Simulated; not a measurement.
**Optical response of NiS2 (Vaesite)**

Wanted: where NiS2 (Vaesite) starts to absorb, how strongly, and its refractive index.

Program: an electronic-structure code. Level of theory: DFT, PBEsol+U, plane-wave PAW, default files, scalar-relativistic, independent-particle optical response without local fields. Results are calculated unless marked as measured.

## Step 1: Starting point

Symmetry: Pa-3, No. 205, cubic system. Conventional cell: a = 5.687 Å, b = 5.687 Å, c = 5.687 Å, α = 90.00°, β = 90.00°, γ = 90.00°. Nearest to Ni lie 6 S at 2.40 Å. S has 1 S at 2.06 Å and 3 Ni at 2.40 Å nearest. Farther neighbours and most contacts between anions are not listed.

## Step 2: Ground state and bands

The self-consistent density comes first; it also tells whether there is a gap, which decides the occupations and the need for a Drude term.

This step: DFT, PBEsol+U, plane-wave PAW, default files, scalar-relativistic, ground state.

input.yaml reads:

```yaml
crystal:
  lattice:
    - [5.6873, 0.0, 0.0]
    - [0.0, 5.6873, 0.0]
    - [0.0, 0.0, 5.6873]
  atoms:
    - { symbol: Ni, position: [0.0, 0.5, 0.5], spin: 1.0 }
    - { symbol: Ni, position: [0.5, 0.5, 0.0], spin: -1.0 }
    - { symbol: Ni, position: [0.5, 0.0, 0.5], spin: 1.0 }
    - { symbol: Ni, position: [0.0, 0.0, 0.0], spin: -1.0 }
    - { symbol: S, position: [0.3955, 0.1045, 0.8955] }
    - { symbol: S, position: [0.1045, 0.8955, 0.3955] }
    - { symbol: S, position: [0.8955, 0.3955, 0.1045] }
    - { symbol: S, position: [0.6045, 0.6045, 0.6045] }
    - { symbol: S, position: [0.6045, 0.8955, 0.1045] }
    - { symbol: S, position: [0.8955, 0.1045, 0.6045] }
    - { symbol: S, position: [0.1045, 0.6045, 0.8955] }
    - { symbol: S, position: [0.3955, 0.3955, 0.3955] }
magnetization:
  spin_polarized: true
kpoints:
  mp_grid: { grid: [4, 4, 4] }
  band_path:
    path:
      - [[0.0, 0.0, 0.0], [0.0, 0.5, 0.0], [0.5, 0.5, 0.0], [0.0, 0.0, 0.0], [0.5, 0.5, 0.5], [0.0, 0.5, 0.0]]
      - [[0.5, 0.5, 0.0], [0.5, 0.5, 0.5]]
    npoints: 6
scf:
  occupations: { method: fermi_dirac, width: 0.05 }
  n_extra_bands: 16
hamiltonian:
  xc: pbesol
  pseudopotentials: { kind: paw }
  hubbard: [{ species: Ni, l: d, u_eff: 6.2 }]
output:
  forces: true
  stress: true
  populations: true
  write_bands: true
  write_density: true
  write_potential: true
  elf: true
  volumetric_format: npy
```

On the command line:

```console
$ dft run input.yaml --threads 8 --pin off --max-ram 16384MiB --backend cpu --events-out ev --progress --plain --runs-dir out
```

Numbers of over 12 decimals in the logs are rounded to 6 here.

The program printed:

```text
Ni: projections on atomic orbitals take those of the free atom [Ne] 3s2 3p6 3d8 4s2, of charge +0.00 (hamiltonian.pseudopotentials.projection_atoms); the dataset's partial waves leave at most 1.6e-6 of an orbital's norm unspanned inside its sphere
S: projections on atomic orbitals take those of the free atom [Ne] 3s2 3p4, of charge +0.00 (hamiltonian.pseudopotentials.projection_atoms); the dataset's partial waves leave at most 1.6e-7 of an orbital's norm unspanned inside its sphere
scf.n_extra_bands = 16 over 60 filled bands (N_el = 120.0): the run solves 76 bands
Engine: dft, aarch64-unknown-linux-gnu
Pseudopotentials: kind: paw
Pseudopotential: Ni, paw, valence charge 18, recommended cutoff 420 eV (normal), Ni.paw
Pseudopotential: S, paw, valence charge 6, recommended cutoff 420 eV (normal), S.paw
Functional definition: PBEsol
  exchange = pbesol_x
  correlation = pbesol_c
Crystal: 12 atoms, lattice volume = 183.958 Å³
Basis set: ecut = 420 eV, 3695 PW (Γ), exchange–correlation on 80×80×80 points (8 copies of the dense FFT grid, shifted against one another)
Bands: 76, of which v1, the nominal top of the filled ones, is band 60 counted from 1 (59 counted from 0)
Symmetry: 4 space group operations
Space group: P21/c (ITA 14), of the structure as read, at distance tolerance 5.7e-5 Å
Magnetic group: BNS 61.436 (UNI 534), of the structure as read, at distance tolerance 5.7e-5 Å
k-points: 30 of 64
Non-local potential: Ni, projectors of the file, l = 0: 3, l = 1: 2, l = 2: 3, l = 3: 1
Non-local potential: S, projectors of the file, l = 0: 2, l = 1: 2, l = 2: 2
PAW form: soft (Blöchl's): semilocal exchange-correlation on the pseudo side does not see the compensation charge
PAW frozen core: Ni, regenerated for the run's functional, and the local potential with it (the file was generated under x = pbe(κ = 0.804, μ = 0.219515), c = pbe(β = 0.066725))
PAW frozen core: S, regenerated for the run's functional, and the local potential with it (the file was generated under x = pbe(κ = 0.804, μ = 0.219515), c = pbe(β = 0.066725))
PAW one-centre angular grid: Ni, 590 points (default); XC on 64 Gauss nodes
PAW one-centre angular grid: S, 110 points (default); XC on 64 Gauss nodes
Initial density: superposition of atomic densities (chi_scale 0.1, normalization cell, long waves kept (reshape's long-wave potential 0.00 eV rms))
Starting moments: Σ|m| = 4 μB on 4 of 12 sites
Starting magnetic order: altermagnet, d-wave, planar spin-momentum locking; spin-degenerate planes through Γ normal to [0 0 1], [0 1 0] of the run's lattice
Initial wavefunctions: pseudopotential atomic-orbital guess
Functional: x = pbesol(κ = 0.804, μ = 0.123457), c = pbesol(β = 0.046)
SCF iter   1: F=—  HF=-30301.810855 eV  |F-HF|=—  |Δ(HF+E_count)|=         —  Δρ=1.18e-1 (↑1.18e-1 ↓1.18e-1)  dr2=7.95e1  dr2_m=4.48e0  M=0.000 μB ∫|m|=1.121 μB  β_m=0.30  ethr=3.10e-3  ⟨swp⟩=5.8  Hψ=16653  notcnv=0  defer=137
preconditioner: auto → Kerker (q_TF=auto, 2.541 Å⁻¹)  [metal: Δε(μ)=0.016 eV  Ē_g=10.195 eV  σ=0.050 eV  W_gap=0.08  n_scr=56 (ndim 8)  ℏωp=25.7 eV  f_vac=0.000  D(μ)=7.81/eV (n_scr^D=80)]
spin=Collinear: Kerker preconditioning applied to the charge; magnetization (m = ρ↑ − ρ↓) channel mixes plain (no charge-response kernel on spin).
SCF iter   2: F=—  HF=-30293.374493 eV  |F-HF|=—  |Δ(HF+E_count)|=    8.44e0  Δρ=2.97e-2 (↑2.97e-2 ↓2.97e-2)  dr2=4.68e0  dr2_m=2.26e-1  M=0.000 μB ∫|m|=2.716 μB  β_m=0.30  ethr=3.10e-3  ⟨swp⟩=3.4  Hψ=9986  notcnv=0  defer=480
SCF iter   3: F=—  HF=-30292.559681 eV  |F-HF|=—  |Δ(HF+E_count)|=   8.15e-1  Δρ=2.15e-2 (↑2.15e-2 ↓2.15e-2)  dr2=4.47e0  dr2_m=1.57e-1  M=-0.000 μB ∫|m|=2.673 μB  β_m=0.30  ethr=3.10e-3  ⟨swp⟩=2.0  Hψ=7156  notcnv=0  defer=480
SCF iter   4: F=—  HF=-30291.860065 eV  |F-HF|=—  |Δ(HF+E_count)|=   7.00e-1  Δρ=3.33e-2 (↑3.33e-2 ↓3.33e-2)  dr2=3.72e0  dr2_m=8.32e-1  M=0.000 μB ∫|m|=4.110 μB  β_m=1.00  ethr=3.10e-3  ⟨swp⟩=2.7  Hψ=7132  notcnv=0  defer=480
SCF iter   5: F=—  HF=-30292.052756 eV  |F-HF|=—  |Δ(HF+E_count)|=   1.93e-1  Δρ=1.13e-2 (↑1.13e-2 ↓1.12e-2)  dr2=5.38e-1  dr2_m=4.56e-2  M=-0.001 μB ∫|m|=4.508 μB  β_m=1.00  ethr=3.10e-3  ⟨swp⟩=2.0  Hψ=5630  notcnv=0  defer=480
SCF iter   6: F=—  HF=-30292.655568 eV  |F-HF|=—  |Δ(HF+E_count)|=   6.03e-1  Δρ=2.41e-2 (↑2.41e-2 ↓2.37e-2)  dr2=2.88e0  dr2_m=1.07e-1  M=0.006 μB ∫|m|=4.133 μB  β_m=0.30  ethr=4.48e-4  ⟨swp⟩=3.0  Hψ=7549  notcnv=0  defer=480
Mixer restart at iter 6: flushing history
spin-set hold released at iteration 6 (site moments contracting): the magnetisation degrees of freedom join the quasi-Newton model from the next iteration; the mixer history was flushed
SCF iter   7: F=—  HF=-30292.788624 eV  |F-HF|=—  |Δ(HF+E_count)|=   1.33e-1  Δρ=1.36e-2 (↑1.36e-2 ↓1.30e-2)  dr2=1.82e-1  dr2_m=2.20e-1  M=-0.005 μB ∫|m|=5.076 μB  β_m=0.29  ethr=4.48e-4  ⟨swp⟩=2.9  Hψ=9239  notcnv=0  defer=480
SCF iter   8: F=—  HF=-30293.034495 eV  |F-HF|=—  |Δ(HF+E_count)|=   2.46e-1  Δρ=1.29e-2 (↑1.26e-2 ↓1.29e-2)  dr2=2.35e-2  dr2_m=2.63e-1  M=0.004 μB ∫|m|=5.300 μB  β_m=0.20  ethr=1.51e-4  ⟨swp⟩=2.0  Hψ=7226  notcnv=0  defer=480
SCF iter   9: F=—  HF=-30293.259447 eV  |F-HF|=—  |Δ(HF+E_count)|=   2.25e-1  Δρ=1.57e-2 (↑1.57e-2 ↓1.46e-2)  dr2=1.07e-1  dr2_m=3.56e-1  M=-0.008 μB ∫|m|=5.606 μB  β_m=0.12  ethr=1.96e-5  ⟨swp⟩=2.0  Hψ=6208  notcnv=0  defer=480
[...]
SCF iter  12: F=—  HF=-30294.153422 eV  |F-HF|=—  |Δ(HF+E_count)|=   4.33e-1  Δρ=1.79e-2 (↑1.78e-2 ↓1.79e-2)  dr2=1.68e-1  dr2_m=4.58e-1  M=-0.000 μB ∫|m|=7.089 μB  β_m=0.68  ethr=1.96e-5  ⟨swp⟩=3.5  Hψ=12131  notcnv=0  defer=480
SCF iter  13: F=—  HF=-30294.377481 eV  |F-HF|=—  |Δ(HF+E_count)|=   2.24e-1  Δρ=5.02e-3 (↑5.02e-3 ↓4.75e-3)  dr2=1.36e-2  dr2_m=3.28e-2  M=0.000 μB ∫|m|=6.878 μB  β_m=0.84  ethr=1.96e-5  ⟨swp⟩=2.1  Hψ=9408  notcnv=0  defer=464
SCF iter  14: F=—  HF=-30294.399904 eV  |F-HF|=—  |Δ(HF+E_count)|=   2.24e-2  Δρ=5.89e-4 (↑5.65e-4 ↓5.89e-4)  dr2=5.70e-4  dr2_m=3.16e-4  M=-0.000 μB ∫|m|=6.759 μB  β_m=0.92  ethr=1.13e-5  ⟨swp⟩=2.0  Hψ=7946  notcnv=0  defer=464
SCF iter  15: F=—  HF=-30294.400348 eV  |F-HF|=—  |Δ(HF+E_count)|=   4.43e-4  Δρ=4.24e-4 (↑2.61e-4 ↓4.24e-4)  dr2=1.45e-4  dr2_m=1.47e-4  M=0.000 μB ∫|m|=6.763 μB  β_m=0.96  ethr=4.75e-7  ⟨swp⟩=2.2  Hψ=7108  notcnv=0  defer=464
SCF iter  16: F=—  HF=-30294.400573 eV  |F-HF|=—  |Δ(HF+E_count)|=   2.25e-4  Δρ=2.16e-4 (↑2.14e-4 ↓2.16e-4)  dr2=9.08e-6  dr2_m=7.06e-5  M=-0.000 μB ∫|m|=6.766 μB  β_m=0.98  ethr=1.21e-7  ⟨swp⟩=2.2  Hψ=7245  notcnv=0  defer=464
SCF iter  17: F=—  HF=-30294.400719 eV  |F-HF|=—  |Δ(HF+E_count)|=   1.46e-4  Δρ=8.29e-5 (↑7.27e-5 ↓8.29e-5)  dr2=2.62e-5  dr2_m=1.31e-6  M=0.000 μB ∫|m|=6.772 μB  β_m=0.99  ethr=7.57e-9  ⟨swp⟩=3.0  Hψ=8631  notcnv=0  defer=464
SCF iter  18: F=—  HF=-30294.400730 eV  |F-HF|=—  |Δ(HF+E_count)|=   1.07e-5  Δρ=4.40e-5 (↑2.55e-5 ↓4.40e-5)  dr2=3.63e-6  dr2_m=8.71e-7  M=-0.000 μB ∫|m|=6.774 μB  β_m=1.00  ethr=7.57e-9  ⟨swp⟩=2.0  Hψ=7752  notcnv=0  defer=464
SCF iter  19: F=—  HF=-30294.400732 eV  |F-HF|=—  |Δ(HF+E_count)|=   2.18e-6  Δρ=1.38e-5 (↑1.02e-5 ↓1.38e-5)  dr2=4.14e-7  dr2_m=7.78e-8  M=-0.000 μB ∫|m|=6.773 μB  β_m=1.00  ethr=3.02e-9  ⟨swp⟩=2.1  Hψ=5989  notcnv=0  defer=464
SCF iter  20: F=—  HF=-30294.400733 eV  |F-HF|=—  |Δ(HF+E_count)|=   7.93e-7  Δρ=9.08e-6 (↑7.96e-6 ↓9.08e-6)  dr2=2.25e-7  dr2_m=2.32e-8  M=-0.000 μB ∫|m|=6.773 μB  β_m=1.00  ethr=3.45e-10  ⟨swp⟩=2.1  Hψ=7646  notcnv=0  defer=464
SCF iter  21: F=-30294.400733 eV  HF=-30294.400733 eV  |F-HF|=8.42e-8  |Δ(HF+E_count)|=   1.52e-7  Δρ=4.91e-6 (↑4.91e-6 ↓4.88e-6)  dr2=7.39e-8  dr2_m=6.88e-9  M=-0.000 μB ∫|m|=6.773 μB  ethr=8.33e-11  ⟨swp⟩=12.4  Hψ=33341  notcnv=0
SCF 1 converged in 21 iterations: F = -30294.400733 eV  dr2 = 7.39e-8
  greatest PAW one-centre occupation: 1.002 electrons in one spin orbital (limit 2), on the Ni atom at site 3 (counted from 0), in its partial waves of l = 1
NSCF: frozen V_eff on 38 k-points
SCF converged after 21 iterations
Magnetization: -0.0000 μB (60.0000 up, 60.0000 down)
Absolute magnetization: 6.7724 μB (∫|ρ↑−ρ↓|, with the PAW one-centre terms)
Spin contamination: 3.7456 ħ² per cell (⟨S²⟩ above its minimum at these occupations)
Per-site moments (μB) at R_I (Å): [(1.417384, 0.990508), (-1.417395, 0.990508), (1.417384, 0.990508), (-1.417395, 0.990508), (-0.042322, 0.849253), (0.042325, 0.849253), (-0.042322, 0.849253), (0.042325, 0.849253), (-0.042322, 0.849253), (0.042325, 0.849253), (-0.042322, 0.849253), (0.042325, 0.849253)]
Free energy (F): -30294.400733 eV
Harris-Foulkes:  -30294.400733 eV  (|F-HF|=8.42e-8)
Internal energy: -30294.399810 eV  (E = F + TS)
E sigma→0 (E₀):  -30294.400271 eV
Entropy (-TS):   -0.000923 eV (-0.077 meV/atom)
Fermi energy:    11.143766 eV
--- Per-component energies (eV) ---
  E_band       = -1662.452567
  E_kinetic    = 1973.710333
  E_local      = -19809.731621  (includes V_loc(G=0)·N_el)
  E_nonlocal   = 2794.220018
  E_hartree    = 8372.559637
  E_xc         = -1103.037369
  E_vxc        = -1131.422553  (∫ρ·V_xc dr)
  E_hubbard    = 6.453538  (on-site DFT+U / exact-exchange correction)
  E_vhub       = -92.782150  (the Hubbard potential's part of the band-sum identity)
  E_paw        = -11059.817195  (= ΣΔE_a)
  E_vpaw       = -2141.522316  (= ΣTr[D̂ρ^β])
  E_aug_tail   = 0.001765  (compensation charges beyond the density's cutoff)
  E_ewald      = -11470.043664
  E_core_change = 1.284750  (= ΣΔE_core)
  E_smearing   = -0.000923  (= −TS)
  E_closure    = -0.000000  (closes the sum)
  Σ components = -30294.400733   (vs F -30294.400733, Δ=0.00e0)
--- Forces (eV/Å), atoms counted from 1 ---
  atom   1  Ni     0.00000000     0.00000000     0.00000000
  atom   2  Ni     0.00000000     0.00000000     0.00000000
  atom   3  Ni     0.00000000     0.00000000     0.00000000
  atom   4  Ni    -0.00000000     0.00000000    -0.00000000
  atom   5  S     -0.08570234     0.12467276    -0.19712918
  atom   6  S      0.08569080    -0.12466134    -0.19715312
  atom   7  S     -0.08570234    -0.12467276     0.19712918
  atom   8  S      0.08569080     0.12466134     0.19715312
  atom   9  S      0.08570234    -0.12467276     0.19712918
  atom  10  S     -0.08569080     0.12466134     0.19715312
  atom  11  S      0.08570234     0.12467276    -0.19712918
  atom  12  S     -0.08569080    -0.12466134    -0.19715312
  max |Σ_I F_I| component: 4.16e-17 eV/Å
--- Stress (GPa, compression-positive) ---
        0.559323       0.000000       0.000000
        0.000000       0.831737      -0.000010
        0.000000      -0.000026       0.814908
  P = ⅓ Tr σ = 0.7353 GPa (7.353 kbar)
--- Band table (eV; the first three rows and the last of 60) ---
  k-point 0 ↑: bands = [... 56 lower, 8.7130, 9.4389, 9.8278, 10.8620, 11.8708, 11.9383, 12.1719, 12.6584, ... 12 higher]
  k-point 1 ↑: bands = [... 56 lower, 8.8162, 9.1998, 9.7601, 10.9074, 11.6043, 11.8538, 11.9479, 12.6457, ... 12 higher]
  k-point 2 ↑: bands = [... 56 lower, 8.3036, 9.0342, 9.5077, 10.9615, 11.4768, 11.5093, 11.9929, 12.5921, ... 12 higher]
  k-point 29 ↓: bands = [... 56 lower, 8.3594, 8.3594, 8.4359, 8.4359, 11.4146, 11.4146, 11.6711, 11.6711, ... 12 higher]
Occupation matrices written to <dir>
--- Löwdin populations: 12 sites ---
  site symbol       q [e]    m [muB]
     0     Ni     17.1746     1.3593
     1     Ni     17.1746    -1.3593
     2     Ni     17.1746     1.3593
     3     Ni     17.1746    -1.3593
     4      S      6.2722    -0.0866
     5      S      6.2722     0.0866
     6      S      6.2722    -0.0866
     7      S      6.2722     0.0866
     8      S      6.2722    -0.0866
     9      S      6.2722     0.0866
    10      S      6.2722    -0.0866
    11      S      6.2722     0.0866
  spilling = 0.009365 (of n_electrons = 120.000000)
```

The job ended after 29 s (8 threads of Arm Neoverse V1, shared host; peak memory 1.4 GiB; 3.5 min of CPU time).

Read-outs, printed or worked out from the files:

```
free energy            : -30294.4007 eV
Fermi energy           : 11.14 eV
gap by band count      : 0.4531 eV
absolute magnetization : 6.772 μB
electrons              : 120
symmetry operations    : 4
pressure               : 0.7353 GPa
volume                 : 184.0 Å³
gap on the path        : 0.5525 eV
```

There is a gap, 0.55 eV on the path, so no carriers' term is needed. The cell is left with a pressure of 0.7 GPa and forces up to 0.25 eV/Å, as it stands unrelaxed at this level.

Both spins together. Electronic bands along the path, in eV, zero at the Fermi level; v1 is the highest filled band, c1 the lowest empty one:

| point | v4 | v3 | v2 | v1 | c1 | c2 | c3 | c4 |
| --- | --- | --- | --- | --- | --- | --- | --- | --- |
| Γ | -1.32 | -1.32 | -0.28 | -0.28 | 0.73 | 0.73 | 0.80 | 0.80 |
| halfway | -1.33 | -1.33 | -0.84 | -0.84 | 0.51 | 0.51 | 0.97 | 0.97 |
| X | -1.34 | -1.34 | -1.34 | -1.34 | 0.67 | 0.67 | 0.67 | 0.67 |
| halfway | -1.49 | -1.49 | -1.49 | -1.49 | 0.52 | 0.52 | 0.52 | 0.52 |
| M | -1.65 | -1.65 | -1.65 | -1.65 | 0.42 | 0.42 | 0.42 | 0.42 |
| halfway | -1.36 | -1.36 | -1.17 | -1.17 | 0.60 | 0.60 | 0.69 | 0.69 |
| Γ | -1.32 | -1.32 | -0.28 | -0.28 | 0.73 | 0.73 | 0.80 | 0.80 |
| halfway | -1.56 | -1.47 | -1.30 | -1.08 | 0.52 | 0.57 | 0.59 | 0.63 |
| R | -2.71 | -2.71 | -2.71 | -2.71 | 0.27 | 0.27 | 0.27 | 0.27 |
| halfway | -1.66 | -1.66 | -1.49 | -1.49 | 0.49 | 0.49 | 0.55 | 0.55 |
| X | -1.34 | -1.34 | -1.34 | -1.34 | 0.67 | 0.67 | 0.67 | 0.67 |
| jump to M | -1.65 | -1.65 | -1.65 | -1.65 | 0.42 | 0.42 | 0.42 | 0.42 |
| halfway | -1.91 | -1.91 | -1.91 | -1.91 | 0.44 | 0.44 | 0.44 | 0.44 |
| R | -2.71 | -2.71 | -2.71 | -2.71 | 0.27 | 0.27 | 0.27 | 0.27 |

Spin density in the ac plane at fractional y = 0.000, with atoms of Ni within 0.2 Å of it.

Ten even steps from '0' (-4.3 e/Å³) to '9' (4.0 e/Å³), each cell a mean:
```
2445555555555543
4555555555555554
5555555555555555
5555555555555555
5555555555555555
5555555555555555
5555555665555555
5555555896555555
5555555786555555
5555555555555555
5555555555555555
5555555555555555
5555555555555555
4555555555555555
3455555555555544
0345555555555541
```
Atoms in or near the plane, at fractional coordinates: Ni at (0.50, 0.50), Ni at (0.00, 0.00).

ELF in the ac plane at fractional y = 0.000, with atoms of Ni within 0.2 Å of it. It is the smooth field of the valence electrons, not physical close to the nuclei.

Ten even steps from '_' (0.06) to '@' (0.88), each cell a mean:
```
++--..--@@@@##%%%%##**++--..::==
::::..++@@@@######++::..........
......==%%@@@@@@##==____..::::..
==::__::**@@@@@@**::____==##%%##
##--____::++++==::..__--%%@@@@@@
##==..____....__......++@@@@%%%%
%%**==--::..::--==--..==@@@@##%%
@@%%####++..::++##==..--%%%%%%%%
%%%%%%@@##....==++--....==****%%
%%##%%@@%%::..::::..........--**
%%@@@@@@##::........::..____..++
%%@@@@%%==__..--**%%%%**::__..==
--==++--..__..++%%@@@@@@**..__..
........____::**%%%%@@@@%%::....
--::....::==++##%%##%%@@##::..--
##==..::**####%%@@%%%%@@**..::++
```
Atoms in or near the plane, at fractional coordinates: Ni at (0.50, 0.50), Ni at (0.00, 0.00).

[end of part 1 of 2]

[Logs are printed without paths, hosts, clocks, repeated set-up lines and the standing remarks that a program may print on its own settings, such as how far it seeks lower states.]

[Hosts, paths, dates, database ids (printed as entryN), source tags and the programs' standing remarks are cut or masked in the printed files.]
